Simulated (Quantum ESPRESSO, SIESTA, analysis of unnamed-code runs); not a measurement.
# V_F in MgF2 (P4_2/mnm): how far do the levels depend on the basis, the mesh and the program? (SIESTA and Quantum ESPRESSO), part 2 of 6

Question: at which Fermi levels does V_F in MgF2 (P4_2/mnm) change its charge, and how much of the answer depends on the basis, the mesh and the program? The model is a cell of 72 host atoms with 1 F taken out.

SIESTA and Quantum ESPRESSO ; SIESTA numerical-orbital DFT, PBEsol, DZP basis, PseudoDojo 0.4.1 potentials converted to PSML; charged supercells in a uniform background, point-charge correction with alignment at far sites.

So far. Step 2 (Band edges): The gap at this level is 6.66 eV.

**3. Relaxing each charge state**

Level of this step: SIESTA numerical-orbital DFT, PBEsol, DZP basis, PseudoDojo 0.4.1 potentials converted to PSML; relaxation of all atoms of a defect supercell (SIESTA).

Each state starts from the atoms near the defect displaced at random, so that no symmetry of the ideal site is imposed. An odd electron count needs spin polarisation, and the total moment is held fixed to keep the state apart from its neighbours in spin. Basis functions without a nucleus stand at the vacant site, for electrons that may collect there. Charge 0 is shown in full.

Input file defect.fdf:

```
SystemName                      Mg24F47
SystemLabel                     defect
NumberOfSpecies                 3
NumberOfAtoms                   72
%block ChemicalSpeciesLabel
  1   12 Mg
  2    9 F
  3   -9 F_ghost
%endblock ChemicalSpeciesLabel
LatticeConstant                 1.0 Ang
%block LatticeVectors
     9.236844000     0.000000000     0.000000000
     0.000000000     9.236844000     0.000000000
     0.000000000     0.000000000     9.294456000
%endblock LatticeVectors
AtomicCoordinatesFormat         Fractional
%block AtomicCoordinatesAndAtomicSpecies
     0.250000000     0.250000000     0.166666667  1
     0.000000000     0.000000000     0.000000000  1
     0.347931610     0.347931610     0.000000000  2
     0.402068390     0.097931610     0.166666667  2
     0.152068390     0.152068390     0.000000000  2
     0.097931610     0.402068390     0.166666667  2
     0.250771562     0.248553793     0.494873017  1
     0.000000000     0.000000000     0.333333333  1
     0.350213880     0.352767265     0.334170354  2
     0.402068390     0.097931610     0.500000000  2
     0.152068390     0.152068390     0.333333333  2
     0.102382400     0.398987713     0.499960439  2
     0.250000000     0.250000000     0.833333333  1
     0.000000000     0.000000000     0.666666667  1
     0.350826492     0.343360541     0.666829013  2
     0.402068390     0.097931610     0.833333333  2
     0.152068390     0.152068390     0.666666667  2
     0.097931610     0.402068390     0.833333333  2
     0.255125691     0.748260539     0.166723430  1
     0.000000000     0.500000000     0.000000000  1
     0.347931610     0.847931610     0.000000000  2
     0.401642439     0.593347807     0.163836684  2
     0.152068390     0.652068390     0.000000000  2
     0.097931610     0.902068390     0.166666667  2
     0.246460804     0.753977690     0.500970557  1
    -0.002284010     0.497401556     0.329195838  1
     0.343324018     0.848089075     0.330514193  2
     0.155123943     0.656401615     0.332249924  2
     0.096708702     0.897213873     0.497953672  2
     0.249809455     0.750175973     0.838706705  1
    -0.002677968     0.499303008     0.671290182  1
     0.346472060     0.852983079     0.665388530  2
     0.398408179     0.598786833     0.837204460  2
     0.157118676     0.650608298     0.667948804  2
     0.097931610     0.902068390     0.833333333  2
     0.750000000     0.250000000     0.166666667  1
     0.500000000     0.000000000     0.000000000  1
     0.847931610     0.347931610     0.000000000  2
     0.902068390     0.097931610     0.166666667  2
     0.652068390     0.152068390     0.000000000  2
     0.603257072     0.402378918     0.165753280  2
     0.750000000     0.250000000     0.500000000  1
     0.498578400     0.000469718     0.338503023  1
     0.847931610     0.347931610     0.333333333  2
     0.902068390     0.097931610     0.500000000  2
     0.652068390     0.152068390     0.333333333  2
     0.597353828     0.401202883     0.494720794  2
     0.750000000     0.250000000     0.833333333  1
     0.504971310    -0.001498890     0.668187250  1
     0.847931610     0.347931610     0.666666667  2
     0.902068390     0.097931610     0.833333333  2
     0.652068390     0.152068390     0.666666667  2
     0.599673736     0.397193170     0.834904332  2
     0.750000000     0.750000000     0.166666667  1
     0.500000000     0.500000000     0.000000000  1
     0.847931610     0.847931610     0.000000000  2
     0.902068390     0.597931610     0.166666667  2
     0.652068390     0.652068390     0.000000000  2
     0.597931610     0.902068390     0.166666667  2
     0.751182912     0.753662812     0.496217515  1
     0.504753999     0.499472439     0.335851962  1
     0.847931610     0.847931610     0.333333333  2
     0.902068390     0.597931610     0.500000000  2
     0.653461063     0.648431198     0.337069418  2
     0.594444502     0.898194677     0.498547512  2
     0.750000000     0.750000000     0.833333333  1
     0.501894769     0.498796705     0.661771387  1
     0.847931610     0.847931610     0.666666667  2
     0.902068390     0.597931610     0.833333333  2
     0.653472852     0.646856076     0.667065380  2
     0.597931610     0.902068390     0.833333333  2
     0.402068390     0.597931610     0.500000000  3
%endblock AtomicCoordinatesAndAtomicSpecies
%block kgrid.MonkhorstPack
    1   0   0  0.25
    0   1   0  0.25
    0   0   1  0.25
%endblock kgrid.MonkhorstPack
XC.Functional                   GGA
XC.Authors                      PBEsol
PAO.BasisSize                   DZP
PAO.EnergyShift                 0.005 Ry
Mesh.Cutoff                     300 Ry
Spin                            polarized
%block DM.InitSpin
    25   0.200
    34   0.200
    47   0.200
    61   0.200
    67   0.200
%endblock DM.InitSpin
Spin.Fix                        true
Spin.Total                      1.0
OccupationFunction              FD
ElectronicTemperature           0.01 eV
MaxSCFIterations                150
SCF.MustConverge                true
SCF.Mixer.Method                Pulay
SCF.Mixer.Weight                0.1
SCF.Mixer.History               10
SCF.DM.Tolerance                3.0e-4
SCF.H.Tolerance                 3.0e-3 eV
WriteForces                     true
Charge.Mulliken                 end
SaveRho                         true
SaveElectrostaticPotential      true
Charge.Hirshfeld                end
Charge.Voronoi                  end
MD.TypeOfRun                    Broyden
MD.Steps                        90
MD.MaxForceTol                  0.04 eV/Ang
MD.MaxDispl                     0.15 Ang
WriteCoorStep                   true
AtomCoorFormatOut               Fractional
%block Geometry.Constraints
  atom [72]
%endblock Geometry.Constraints
```

Started as:

```
$ OMP_NUM_THREADS=1 siesta defect.fdf > defect.out
```

What it wrote:

```text
Version         : 5.4.2

                           ***********************
                           *  WELCOME TO SIESTA  *
                           ***********************

[...]
reinit: Reading from file defect.fdf

reinit: -----------------------------------------------------------------------
reinit: System Name: Mg24F47
reinit: -----------------------------------------------------------------------
reinit: System Label: defect
reinit: -----------------------------------------------------------------------

[...]
initatom: Reading input for the pseudopotentials and atomic orbitals ----------
Species number:   1 Atomic number:   12 Label: Mg
Species number:   2 Atomic number:    9 Label: F
Species number:   3 Atomic number:   -9 Label: F_ghost (floating PAOs)

[... pseudopotential checks and orbital generation ...]

prinput: Basis input

PAO.BasisType split

%block ChemicalSpeciesLabel
    1   12 Mg                      # Species index, atomic number, species label
    2    9 F                       # Species index, atomic number, species label
    3   -9 F_ghost                 # Species index, atomic number, species label
%endblock ChemicalSpeciesLabel

%block PAO.Basis                 # Define Basis set
# WARNING: This information might be incomplete!
Mg                    4                    # Species label, number of l-shells
 n=2   0   1                         # n, l, Nzeta
   2.491
   1.000
 n=3   0   2                         # n, l, Nzeta
   7.764      5.512
   1.000      1.000
 n=2   1   1                         # n, l, Nzeta
   2.793
   1.000
 n=3   1   1                         # n, l, Nzeta
   7.764
   1.000
F                     2                    # Species label, number of l-shells
 n=2   0   2                         # n, l, Nzeta
   3.462      2.100
   1.000      1.000
 n=2   1   2 P   1                   # n, l, Nzeta, Polarization, NzetaPol
   4.300      2.583
   1.000      1.000
F_ghost               2                    # Species label, number of l-shells
 n=2   0   2                         # n, l, Nzeta
   3.462      2.100
   1.000      1.000
 n=2   1   2 P   1                   # n, l, Nzeta, Polarization, NzetaPol
   4.300      2.583
   1.000      1.000
%endblock PAO.Basis

prinput: ----------------------------------------------------------------------

coor:   Atomic-coordinates input format  =     Fractional

[...]
siesta: System type = bulk

initatomlists: Number of atoms, orbitals, and projectors:     72   840   803

[... echo of the settings ...]

siesta: k-grid: Number of k-points = 1
siesta: k-points from Monkhorst-Pack grid
siesta: k-cutoff (effective) =     4.618 Ang
siesta: k-point supercell and displacements
siesta: k-grid:     1     0     0      0.250
siesta: k-grid:     0     1     0      0.250
siesta: k-grid:     0     0     1      0.250

diag: Algorithm                                     = D&C
diag: Absolute tolerance                            =  0.100E-15
diag: Orthogonalization factor                      =  0.100E-05

superc: Internal auxiliary supercell:     3 x     3 x     3  =      27
superc: Number of atoms, orbitals, and projectors:   1944  22680  21681

siesta: Constraint (1): pos
  [ 72 ]

                     ====================================
                        Begin Broyden opt. move =      0
                     ====================================

[...]
superc: Internal auxiliary supercell:     3 x     3 x     3  =      27
superc: Number of atoms, orbitals, and projectors:   1944  22680  21681

outcell: Unit cell vectors (Ang):
        9.236844    0.000000    0.000000
        0.000000    9.236844    0.000000
        0.000000    0.000000    9.294456

outcell: Cell vector modules (Ang)   :    9.236844    9.236844    9.294456
outcell: Cell angles (23,13,12) (deg):     90.0000     90.0000     90.0000
outcell: Cell volume (Ang**3)        :    792.9964
[...]
Initializing Density Matrix...

[...]
DM filled with atomic data (user-defined):

InitMesh: MESH = 100 x 100 x 100 = 1000000
InitMesh: Mesh cutoff (required, used) =   300.000   319.929 Ry

[...]
iscf     Eharris(eV)        E_KS(eV)     FreeEng(eV)     dDmax     Ef_up Ef_dn(eV) dHmax(eV)
   scf:    1   -70181.083927   -70227.076853   -70227.076853  0.831614 -2.275663 -3.620700  5.226520
[...]
scf:    2   -70243.283127   -70235.491937   -70235.491937  0.034592 -2.230994 -3.606939  4.318637
[...]
scf:    3   -70252.141601   -70247.772749   -70247.772749  0.122567 -1.938119 -4.189287  2.251976
[...]
scf:    4   -70248.004340   -70247.928340   -70247.928340  0.017273 -2.029043 -3.159213  1.392385
[...]
scf:    5   -70248.053893   -70247.998697   -70247.998697  0.011422 -2.005214 -3.438371  0.468465
[...]
scf:    6   -70248.000507   -70248.000001   -70248.000001  0.003359 -2.015053 -3.323955  0.256436
[...]
scf:    7   -70247.999628   -70247.999833   -70247.999833  0.001047 -2.016477 -3.378696  0.356584
[...]
scf:    8   -70248.000477   -70248.000190   -70248.000190  0.001762 -2.007268 -3.236994  0.073524
[...]
scf:    9   -70248.000265   -70248.000241   -70248.000241  0.000552 -2.002621 -3.213841  0.012510
[...]
scf:   10   -70248.000241   -70248.000241   -70248.000241  0.000077 -2.002994 -3.210892  0.004961
[...]
scf:    1   -70248.364776   -70248.344274   -70248.344274  0.007278 -2.002694 -3.190513  0.013778
[...]
scf:    2   -70248.344175   -70248.344278   -70248.344278  0.000619 -2.002622 -3.192049  0.020266
[...]
scf:    3   -70248.344355   -70248.344332   -70248.344332  0.000336 -2.002678 -3.191348  0.002947
[...]
scf:    4   -70248.344336   -70248.344334   -70248.344334  0.000052 -2.002741 -3.191831  0.001599
     spin moment: {S} , |S| = {        0.0        0.0    1.00000 }     1.00000

SCF Convergence by DM+H criterion
[...]
SCF cycle converged after 4 iterations

[...]
siesta: E_KS(eV) =           -70248.3443

siesta: Atomic forces (eV/Ang):
     1    0.000033   -0.013821   -0.000323
     2   -0.005337    0.005136    0.003201
     3   -0.003861   -0.000801    0.003567
     4    0.006258   -0.010899   -0.005062
     5   -0.001085   -0.006157   -0.001132
     6    0.001311   -0.006538   -0.000182
     7   -0.001375   -0.004733    0.005807
     8   -0.008818   -0.000324    0.013859
     9   -0.004029   -0.010690   -0.003604
    10   -0.002639    0.004258   -0.004700
[...]
68    0.004545    0.000948   -0.005771
    69   -0.003985    0.006144    0.000497
    70   -0.023745    0.026421    0.003747
    71   -0.005111    0.001374   -0.002114
    72   -0.007639    0.007552    0.000317
   Tot   -0.168443    0.137976    0.031823
   Max    0.037486
   Res    0.009998    sqrt( Sum f_i^2 / 3N )
   Max    0.037486    constrained

Stress tensor Voigt[x,y,z,yz,xz,xy] (kbar):       -0.28        0.03       -2.99       -0.10       -0.14       -1.35
[...]
outcoor: Relaxed atomic coordinates (fractional):
    0.24990919    0.24999943    0.16653834   1       1  Mg
    0.00018919   -0.00026322   -0.00016032   1       2  Mg
    0.34843025    0.34724447   -0.00021802   2       3  F
    0.40238744    0.09835346    0.16696518   2       4  F
    0.15210439    0.15195523   -0.00013548   2       5  F
    0.09789888    0.40191816    0.16646839   2       6  F
    0.25028675    0.24984953    0.49975097   1       7  Mg
    0.00041153   -0.00033258    0.33269628   1       8  Mg
    0.34791515    0.34827059    0.33281060   2       9  F
    0.40261571    0.09790196    0.50014199   2      10  F
    0.15245657    0.15175353    0.33319740   2      11  F
    0.09813829    0.40164621    0.50007140   2      12  F
    0.25009343    0.24940053    0.83294001   1      13  Mg
    0.00001695   -0.00024454    0.66681357   1      14  Mg
    0.34953213    0.34591288    0.66663743   2      15  F
    0.40246678    0.09774573    0.83383493   2      16  F
[...]
0.25024326    0.74960278    0.16688893   1      19  Mg
    0.00008188    0.49991740   -0.00003899   1      20  Mg
[...]
0.25061777    0.74935663    0.50022658   1      25  Mg
    0.00024858    0.49977629    0.33300599   1      26  Mg
[...]
0.50056530    0.49929953   -0.00034529   1      55  Mg
[...]
0.75057282    0.74979954    0.49998180   1      60  Mg
    0.50051375    0.49988930    0.33119063   1      61  Mg
[...]
0.59682316    0.90037270    0.50037496   2      65  F
    0.75030444    0.74985314    0.83322312   1      66  Mg
    0.50002484    0.49968273    0.66802675   1      67  Mg
    0.84737637    0.84825995    0.66686636   2      68  F
    0.90271565    0.59794949    0.83337710   2      69  F
    0.65379762    0.65026207    0.66691565   2      70  F
    0.59799359    0.90167490    0.83352694   2      71  F
    0.40206839    0.59793161    0.50000000   3      72  F_ghost

[...]
siesta: Final energy (eV):
siesta:  Band Struct. =  -16508.227339
siesta:       Kinetic =   42926.750419
siesta:       Hartree =   22893.815355
[...]
siesta:         Exch. =  -11339.042934
siesta:         Corr. =    -755.221971
[...]
siesta:   Exch.-corr. =  -12094.264905
siesta:  Ion-electron =  -90623.813671
siesta:       Ion-ion =  -33350.831533
[...]
siesta:         Total =  -70248.344334
siesta:      Fermi_up =      -2.002741
siesta:      Fermi_dn =      -3.191831

siesta: Stress tensor (static) (eV/Ang**3):
siesta:    -0.000173   -0.000842   -0.000087
siesta:    -0.000842    0.000020   -0.000063
siesta:    -0.000087   -0.000063   -0.001864

siesta: Cell volume =        792.996360 Ang**3

siesta: Pressure (static):
siesta:                Solid            Molecule  Units
siesta:           0.00000732          0.00000617  Ry/Bohr**3
siesta:           0.00067221          0.00056677  eV/Ang**3
siesta:           1.07700383          0.90806054  kBar

[...]
mulliken: Qtot =      285.000

[...]
mulliken: Qtot =      284.000

Mulliken Atomic Populations:
Atom #   charge [q] valence [e]      Sz [e]  Species
     1     1.194514    8.805486    0.003833  Mg
     2     1.199213    8.800787   -0.001222  Mg
     3    -0.598028    7.598028    0.000184  F
     4    -0.598533    7.598533    0.000296  F
     5    -0.598498    7.598498    0.000064  F
     6    -0.599296    7.599296    0.000227  F
     7     1.217272    8.782728   -0.016753  Mg
     8     1.194169    8.805831    0.003940  Mg
     9    -0.590126    7.590126    0.004952  F
    10    -0.598215    7.598215    0.000304  F
    11    -0.598543    7.598543    0.000189  F
    12    -0.595607    7.595607    0.001649  F
    13     1.194362    8.805638    0.003682  Mg
    14     1.193807    8.806193    0.004008  Mg
    15    -0.590640    7.590640    0.004681  F
    16    -0.599620    7.599620    0.000304  F
[...]
19     1.210990    8.789010   -0.013380  Mg
    20     1.196199    8.803801    0.001968  Mg
[...]
25     0.948602    9.051398    0.335597  Mg
    26     1.195752    8.804248   -0.000569  Mg
[...]
55     1.192894    8.807106    0.010668  Mg
[...]
60     1.215591    8.784409   -0.016455  Mg
    61     0.996977    9.003023    0.273229  Mg
[...]
65    -0.594494    7.594494    0.001766  F
    66     1.194477    8.805523    0.003749  Mg
    67     0.994369    9.005631    0.276619  Mg
    68    -0.599123    7.599123    0.000185  F
    69    -0.598982    7.598982    0.000303  F
    70    -0.589742    7.589742    0.005048  F
    71    -0.598379    7.598379    0.000234  F
    72     6.916783    0.083217    0.068024  F_ghost
 Total     7.000000                1.000000

[...]
Job completed
```

The steps and moves of this run count from the displaced start.

The steps of the relaxation:

| step | energy less that of the first step (eV) | largest force (eV/Å) |
| --- | --- | --- |
| 0 | 0.0000 | 0.9760 |
| 1 | -0.1744 | 0.5625 |
| 2 | -0.3043 | 0.2231 |
| 3 | -0.3251 | 0.1442 |
| 4 | -0.3333 | 0.0919 |
| 5 | -0.3409 | 0.0633 |
| 6 | -0.3441 | 0.0511 |

The atoms that moved most (Å):

| atom | dx | dy | dz | length |
| --- | --- | --- | --- | --- |
| Mg67 | -0.016 | 0.008 | 0.058 | 0.061 |
| Mg25 | 0.039 | -0.043 | -0.007 | 0.059 |
| Mg61 | -0.038 | 0.003 | -0.044 | 0.058 |
| F28 | -0.024 | -0.045 | 0.008 | 0.052 |
| Mg60 | -0.005 | -0.036 | 0.035 | 0.050 |
| Mg43 | 0.014 | -0.007 | -0.047 | 0.050 |
| Mg31 | 0.030 | 0.003 | -0.039 | 0.050 |
| F9 | -0.020 | -0.042 | -0.013 | 0.048 |

The atoms nearest to the centre after the run:

| atom | distance (Å) |
| --- | --- |
| Mg25 | 1.978 |
| Mg67 | 2.020 |
| Mg61 | 2.027 |
| F47 | 2.540 |
| F34 | 2.813 |
| F28 | 2.822 |
| F9 | 2.825 |
| F27 | 2.834 |
| F64 | 2.835 |
| F70 | 2.837 |
| F15 | 2.838 |
| F32 | 2.845 |

Energies on the run's own zero. States near gap, by row:

| spin | k | band | energy (eV) | filled by count |
| --- | --- | --- | --- | --- |
| up | 0 | 281 | -9.322 | 1 |
| up | 0 | 282 | -9.31 | 1 |
| up | 0 | 283 | -9.295 | 1 |
| up | 0 | 284 | -9.106 | 1 |
| up | 0 | 285 | -4.018 | 1 |
| up | 0 | 286 | -1.522 | 0 |
| up | 0 | 287 | -0.6099 | 0 |
| up | 0 | 288 | -0.5932 | 0 |
| up | 0 | 289 | -0.0353 | 0 |
| down | 0 | 280 | -9.37 | 1 |
| down | 0 | 281 | -9.318 | 1 |
| down | 0 | 282 | -9.305 | 1 |
| down | 0 | 283 | -9.291 | 1 |
| down | 0 | 284 | -9.102 | 1 |
| down | 0 | 285 | -2.621 | 0 |
| down | 0 | 286 | -1.341 | 0 |
| down | 0 | 287 | -0.5414 | 0 |
| down | 0 | 288 | -0.5044 | 0 |

The states that were run, at one point at (¼, ¼, ¼), on 1 MPI rank of Arm Neoverse V2, shared host:

| charge | moment (μB) | outcome | structures computed | largest displacement of a host atom from its site (Å) | lowest empty less highest filled level (eV) |
| --- | --- | --- | --- | --- | --- |
| 0 | 1 | converged | 7 | 0.03 | 1.40 |
| −1 | 0 | converged | 11 | 0.26 | 2.17 |
| +1 | 0 | converged | 12 | 0.24 | 6.60 |

Against the host's sites the lattice moves most at charge −1 (0.26 Å); the smallest move among the states is 0.03 Å.

[end of part 2 of 6]

[Logs are printed without paths, hosts, clocks, repeated set-up lines and the standing remarks that a program may print on its own settings, such as how far it seeks lower states.]

[Hosts, paths, dates, database ids (printed as entryN), source tags and the programs' standing remarks are cut or masked in the printed files.]

[For some hosts the program warned that the k-mesh of the response run may be too coarse for force constants and the static dielectric constant; such warnings are not shown here.]

[Charge tables in the logs are Mulliken or Hirshfeld populations, whose sizes and signs can differ; where basis functions stand at a vacancy, SIESTA counts their charge against the missing atom's valence.]

[In relaxation paths of CP2K, step 0 can be the structure after the first move, since the trajectory file begins there, and the last row can be the final structure solved once more.]

[This study's Quantum ESPRESSO runs used version 7.5.]
